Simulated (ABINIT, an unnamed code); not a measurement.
# How the form of the self-energy moves the gap of Cl (Cmce), part 2 of 2

Aim: compare treatments of exchange, screening and correlation for the gap of Cl (Cmce).

ABINIT 10.8.3; PBE and many-body steps on it, plane waves. Known limits of the many-body steps: not at the basis limit; coarse k mesh.

So far. Step 5 (G0W0, Engel-Farid plasmon pole): Against G0W0 in ABINIT (4×4×1 mesh, 91 bands, screening to 114.3 eV, Godby-Needs plasmon pole), the gap moves by +0.113 eV. Step 6 (G0W0, Hybertsen-Louie plasmon pole): Against G0W0 in ABINIT (4×4×1 mesh, 91 bands, screening to 114.3 eV, Godby-Needs plasmon pole), the gap moves by +0.088 eV.

## Step 7: One-shot COHSEX

This step: one-shot COHSEX on PBE, plane waves, norm-conserving pseudopotentials.

run.abi reads:

```
acell 3*1.0 Angstrom
rprim 
  3.145000000000 -2.250000000000 0.000000000000
  3.145000000000 2.250000000000 0.000000000000
  0.000000000000 0.000000000000 8.210000000000
ntypat 1
znucl 17
natom 4
typat 1 1 1 1
xred 
  0.870000000000 0.130000000000 0.100000000000
  0.630000000000 0.370000000000 0.600000000000
  0.130000000000 0.870000000000 0.900000000000
  0.370000000000 0.630000000000 0.400000000000
pp_dirpath "pseudos"
pseudos "Cl.upf"
ecut 25
ngkpt 4 4 1
nshiftk 1
shiftk 0 0 0
kptopt 1
chksymbreak 0
istwfk *1
occopt 1
irdwfk 1
optdriver 4
nband 91
gwcalctyp 7
ecutsigx 25
symsigma 1
nkptgw 2
kptgw 
  0.5000000000 0.5000000000 0.0000000000
  0.0000000000 0.0000000000 0.0000000000
bdgw 
  13 16
  13 16
ecuteps 4.2
irdscr 1
indata_prefix "in"
outdata_prefix "out"
tmpdata_prefix "tmp"
```

Run with:

```sh
> OMP_NUM_THREADS=1 mpirun -n 4 abinit run.abi > log
```

Numbers of over 12 decimals in the logs are rounded to 6 here.

The log of the run:

```text
.Version 10.8.3 of ABINIT. v10.8.2 released Aug 2026.

 Symmetries : space group Cm c a (# 64); Bravais oC (1-face-center ortho.)
[... echo of the input left out ...]
== DATASET  1 ==================================================================
-   mpi_nproc: 4, omp_nthreads: 1 (-1 if OMP is not activated)

--- !DatasetInfo
iteration_state: {dtset: 1, }
dimensions: {natom: 4, nkpt: 7, mband: 91, nsppol: 1, nspinor: 1, nspden: 1, mpw: 4689, }
cutoff_energies: {ecut:  25.0, pawecutdg:  -1.0, }
[...]
Band     E0 <VxcDFT>   SigX SigC(E0)      Z dSigC/dE  Sig(E)    E-E0       E
[...]
15   1.645 -13.984  -8.922  -4.576   1.000   0.000 -13.499   0.485   2.131
       16   2.208 -14.632  -9.221  -4.737   1.000   0.000 -13.958   0.673   2.881

== END DATASET(S) ==============================================================
================================================================================

 -outvars: echo values of variables after computation  --------
           etotal      0.0000000000E+00
            nband          91
             nkpt           7
          spgroup          64
 [... the other variables as echoed above ...]

 Calculation completed.
```

This step gave:

| Item | Value |
| --- | --- |
| quasiparticle gap on the points computed | 6.717 eV |
| starting gap on the mesh | 2.469 eV |
| k of the valence top | 0.5, 0.5, 0 |
| k of the conduction bottom | 0, 0, 0 |
| least direct quasiparticle gap on the computed points | 6.762 eV |

Against G0W0 in ABINIT (4×4×1 mesh, 91 bands, screening to 114.3 eV, Godby-Needs plasmon pole), the gap moves by +1.012 eV.

## Step 8: One-shot Hartree-Fock

This step: one-shot Hartree-Fock on PBE, plane waves, norm-conserving pseudopotentials.

Edit run.abi of step 7 so:

```diff
@@ -26,4 +26,4 @@
 optdriver 4
-nband 91
-gwcalctyp 7
+nband 18
+gwcalctyp 5
 ecutsigx 25
@@ -37,4 +37,4 @@
   13 16
-ecuteps 4.2
-irdscr 1
+ixc_sigma 40
+fftgw 31
 indata_prefix "in"
```

The log of the run:

```text
.Version 10.8.3 of ABINIT. v10.8.2 released Aug 2026.

 Symmetries : space group Cm c a (# 64); Bravais oC (1-face-center ortho.)
[... echo of the input left out ...]
== DATASET  1 ==================================================================
-   mpi_nproc: 4, omp_nthreads: 1 (-1 if OMP is not activated)

--- !DatasetInfo
iteration_state: {dtset: 1, }
dimensions: {natom: 4, nkpt: 7, mband: 18, nsppol: 1, nspinor: 1, nspden: 1, mpw: 4689, }
cutoff_energies: {ecut:  25.0, pawecutdg:  -1.0, }
[...]
Band     E0 <VxcDFT>   SigX SigC(E0)      Z dSigC/dE  Sig(E)    E-E0       E
[...]
15   1.645 -13.984  -8.922   0.000   1.000   0.000  -8.922   5.062   6.707
       16   2.208 -14.632  -9.221   0.000   1.000   0.000  -9.221   5.411   7.618

== END DATASET(S) ==============================================================
================================================================================

 -outvars: echo values of variables after computation  --------
           etotal      0.0000000000E+00
            nband          18
             nkpt           7
          spgroup          64
 [... the other variables as echoed above ...]

 Calculation completed.
```

This step gave:

```yaml
quasiparticle_gap_on_the_points_computed: 11.98 eV
starting_gap_on_the_mesh: 2.469 eV
k_of_the_valence_top: 0.5, 0.5, 0
k_of_the_conduction_bottom: 0, 0, 0
least_direct_quasiparticle_gap_on_the_computed_points: 12.04 eV
```

Against G0W0 in ABINIT (4×4×1 mesh, 91 bands, screening to 114.3 eV, Godby-Needs plasmon pole), the gap moves by +6.278 eV.

## Step 9: Screening, 4×4×1 mesh, 91 bands, screening to 114.3 eV

This step: RPA screening on PBE, plane waves, norm-conserving pseudopotentials.

Edit run.abi of step 8 so:

```diff
@@ -25,16 +25,14 @@
 irdwfk 1
-optdriver 4
-nband 18
-gwcalctyp 5
-ecutsigx 25
-symsigma 1
-nkptgw 2
-kptgw 
-  0.5000000000 0.5000000000 0.0000000000
-  0.0000000000 0.0000000000 0.0000000000
-bdgw 
-  13 16
-  13 16
-ixc_sigma 40
-fftgw 31
+optdriver 3
+nband 91
+ecuteps 4.2
+inclvkb 2
+awtr 1
+symchi 1
+gwcalctyp 2
+nfreqre 16
+freqremax 40 eV
+nfreqim 8
+spmeth 1
+nomegasf 120
 indata_prefix "in"
```

The log of the run:

```text
.Version 10.8.3 of ABINIT. v10.8.2 released Aug 2026.

 Symmetries : space group Cm c a (# 64); Bravais oC (1-face-center ortho.)
[... echo of the input left out ...]
== DATASET  1 ==================================================================
-   mpi_nproc: 4, omp_nthreads: 1 (-1 if OMP is not activated)

--- !DatasetInfo
iteration_state: {dtset: 1, }
dimensions: {natom: 4, nkpt: 7, mband: 91, nsppol: 1, nspinor: 1, nspden: 1, mpw: 4689, }
cutoff_energies: {ecut:  25.0, pawecutdg:  -1.0, }
electrons: {nelect:   2.80000000E+01, charge:   0.00000000E+00, occopt:   1.00000000E+00, tsmear:   1.00000000E-02, }

 SCREENING: Calculation of the susceptibility and dielectric matrices

 Based on a program developped by R.W. Godby, V. Olevano, G. Onida, and L. Reining.
 Incorporated in ABINIT by V. Olevano, G.-M. Rignanese, and M. Torrent.
.Using double precision arithmetic ; gwpc =  8

[... cell and pseudopotentials left out ...]
--------------------------------------------------------------------------------

 ==== K-mesh for the wavefunctions ====
 Number of points in the irreducible wedge :     7
[... list of points left out ...]
 Together with  8 symmetry operations and time-reversal symmetry
 yields    16 points in the full Brillouin Zone.

 ==== Q-mesh for the screening function ====
 Number of points in the irreducible wedge :     7
[... list of points left out ...]
 Together with  8 symmetry operations and time-reversal symmetry
 yields    16 points in the full Brillouin Zone.

 setmesh: FFT mesh size selected  =    24x   24x   50
          total number of points  =        28800

 vcoul_init : cutoff-mode = AUXILIARY_FUNCTION
 q-points for optical limit:   1
     1)      0.000010    0.000020    0.000030

- screening: taking advantage of time-reversal symmetry
- Maximum band index for partially occupied states nbvw = 14
- Remaining bands to be divided among processors   nbcw = 77
- Number of bands treated by each node ~19

 Number of electrons calculated from density =   28.0000; Expected =   28.0000
 average of density, n =  0.035710
 r_s =    1.8838
 omega_plasma =   18.2284 [eV]

 calculating chi0 at frequencies [eV] :
  1    0.000000E+00    0.000000E+00
  2    2.666667E+00    0.000000E+00
  3    5.333333E+00    0.000000E+00
[...]
23    0.000000E+00    4.642452E+01
 24    0.000000E+00    6.536623E+01

--------------------------------------------------------------------------------
  q-point number  1        q = ( 0.000000, 0.000000, 0.000000) [r.l.u.]
--------------------------------------------------------------------------------
[... chi0 elements left out ...]
  [... further frequencies ...]

 No. of calculated frequencies >  15, stop printing
 For q-point:  0.000010 0.000020 0.000030
  dielectric constant =   2.6826
  dielectric constant without local fields =   3.3137

  Average fulfillment of the sum rule on Im[epsilon] for q-point    1 :     64.28  [%]
[... wings left out ...]
  q-point number  2        q = ( 0.250000, 0.000000, 0.000000) [r.l.u.]
--------------------------------------------------------------------------------
[... chi0 elements left out ...]
  [... further frequencies ...]

 No. of calculated frequencies >  15, stop printing
  Average fulfillment of the sum rule on Im[epsilon] for q-point    2 :     69.94  [%]

 [... 5 further q-points ...]
```

Numbers from this step:

```yaml
eps_infinity_with_local_fields_on_this_mesh_along_the_program_s_q_direction: 2.683
the_same_without_local_fields: 3.314
plasma_frequency: 18.23 eV
plane_waves_in_the_screening_matrix: 329
```

## Step 10: G0W0, contour deformation

This step: G0W0 on PBE, plane waves, norm-conserving pseudopotentials.

Edit run.abi of step 9 so:

```diff
@@ -25,14 +25,16 @@
 irdwfk 1
-optdriver 3
+optdriver 4
 nband 91
+gwcalctyp 2
+ecutsigx 25
+symsigma 1
+nkptgw 2
+kptgw 
+  0.5000000000 0.5000000000 0.0000000000
+  0.0000000000 0.0000000000 0.0000000000
+bdgw 
+  13 16
+  13 16
 ecuteps 4.2
-inclvkb 2
-awtr 1
-symchi 1
-gwcalctyp 2
-nfreqre 16
-freqremax 40 eV
-nfreqim 8
-spmeth 1
-nomegasf 120
+irdscr 1
 indata_prefix "in"
```

The log of the run:

```text
.Version 10.8.3 of ABINIT. v10.8.2 released Aug 2026.

 Symmetries : space group Cm c a (# 64); Bravais oC (1-face-center ortho.)
[... echo of the input left out ...]
== DATASET  1 ==================================================================
-   mpi_nproc: 4, omp_nthreads: 1 (-1 if OMP is not activated)

--- !DatasetInfo
iteration_state: {dtset: 1, }
dimensions: {natom: 4, nkpt: 7, mband: 91, nsppol: 1, nspinor: 1, nspden: 1, mpw: 4689, }
cutoff_energies: {ecut:  25.0, pawecutdg:  -1.0, }
[...]
Band     E0 <VxcDFT>   SigX SigC(E0)      Z dSigC/dE  Sig(E)    E-E0       E
[...]
16   2.208 -14.632  -9.221  -2.928   0.622  -0.609 -13.088   1.544   3.751
       16   0.000   0.000   0.000  -0.010   0.000   0.000  -0.006  -0.006  -0.006

== END DATASET(S) ==============================================================
================================================================================

 -outvars: echo values of variables after computation  --------
           etotal      0.0000000000E+00
            nband          91
             nkpt           7
          spgroup          64
 [... the other variables as echoed above ...]

 Calculation completed.
```

This step gave:

| Property | Result |
| --- | --- |
| G0W0 gap on the points computed | 5.279 eV |
| starting gap on the mesh | 2.469 eV |
| k of the valence top | 0.5, 0.5, 0 |
| k of the conduction bottom | 0, 0, 0 |
| least direct G0W0 gap on the computed points | 5.306 eV |

Against G0W0 in ABINIT (4×4×1 mesh, 91 bands, screening to 114.3 eV, Godby-Needs plasmon pole), the gap moves by −0.426 eV.

## Step 11: Side by side

| run | mesh | bands | screening cutoff (eV) | DFT gap (eV) | gap on the mesh (eV) | direct (eV) | ε∞ used |
| --- | --- | --- | --- | --- | --- | --- | --- |
| G0W0, Godby-Needs plasmon pole | 4×4×1 | 91 | 114.3 | 2.469 | 5.705 | 5.745 | 2.68 |
| G0W0, Engel-Farid plasmon pole | 4×4×1 | 91 | 114.3 | 2.469 | 5.818 | 5.858 | 2.68 |
| G0W0, Hybertsen-Louie plasmon pole | 4×4×1 | 91 | 114.3 | 2.469 | 5.793 | 5.838 | 2.68 |
| one-shot COHSEX | 4×4×1 | 91 | 114.3 | 2.469 | 6.717 | 6.762 | 2.68 |
| one-shot Hartree-Fock | 4×4×1 | - | - | 2.469 | 11.983 | 12.035 | - |
| G0W0, contour deformation | 4×4×1 | 91 | 114.3 | 2.469 | 5.279 | 5.306 | 2.68 |

## Step 12: Results

* G0W0, Godby-Needs plasmon pole: 5.705 eV
* G0W0, Engel-Farid plasmon pole: 5.818 eV
* G0W0, Hybertsen-Louie plasmon pole: 5.793 eV
* one-shot COHSEX: 6.717 eV
* one-shot Hartree-Fock: 11.983 eV
* G0W0, contour deformation: 5.279 eV
* known limits: not at the basis limit; coarse k mesh

In words: G0W0, Engel-Farid plasmon pole: +0.113 eV against G0W0, Godby-Needs plasmon pole. G0W0, Hybertsen-Louie plasmon pole: +0.088 eV against G0W0, Godby-Needs plasmon pole. One-shot COHSEX: +1.012 eV against G0W0, Godby-Needs plasmon pole. One-shot Hartree-Fock: +6.278 eV against G0W0, Godby-Needs plasmon pole. G0W0, contour deformation: −0.426 eV against G0W0, Godby-Needs plasmon pole. Bare exchange alone opens the gap to 11.98 eV; against G0W0, correlation takes back 6.28 eV. Static COHSEX lies above G0W0: it lacks the factor Z and overstates the Coulomb hole of the filled states. Bands and cutoff are finite, so the gap is not at the basis limit. The miss can reach some tenths of an eV and take either sign; the mesh is an error of its own. In the G0W0 runs levels were corrected at 2 k points alone, so a gap called «on the mesh» is the least over those, and an edge elsewhere would be missed. The 4×4×1 mesh is coarse for this cell, which bears on the long-range parts of exchange and screening.

[Paths, hosts, dates, memory and timing lines, banners, echoed tables and standing remarks are left out of the program output.]

[Logs are printed without paths, hosts, clocks, repeated set-up lines and the standing remarks that a program may print on its own settings, such as how far it seeks lower states.]

[Runs of the session that timed out or met a known fault of the program may be left out.]

[Hosts, paths, dates, database ids (printed as entryN), source tags and the programs' standing remarks are cut or masked in the printed files.]

[G0W0 gaps are taken among the corrected bands and points alone; a level outside them can change the order at an edge.]

[Where the unnamed code stands beside ABINIT at settings called matched, ABINIT's density can come from a denser mesh and the files from another edition; pairs whose starting gaps differed by over 0.03 eV were left out, so agreement reads better than it is.]
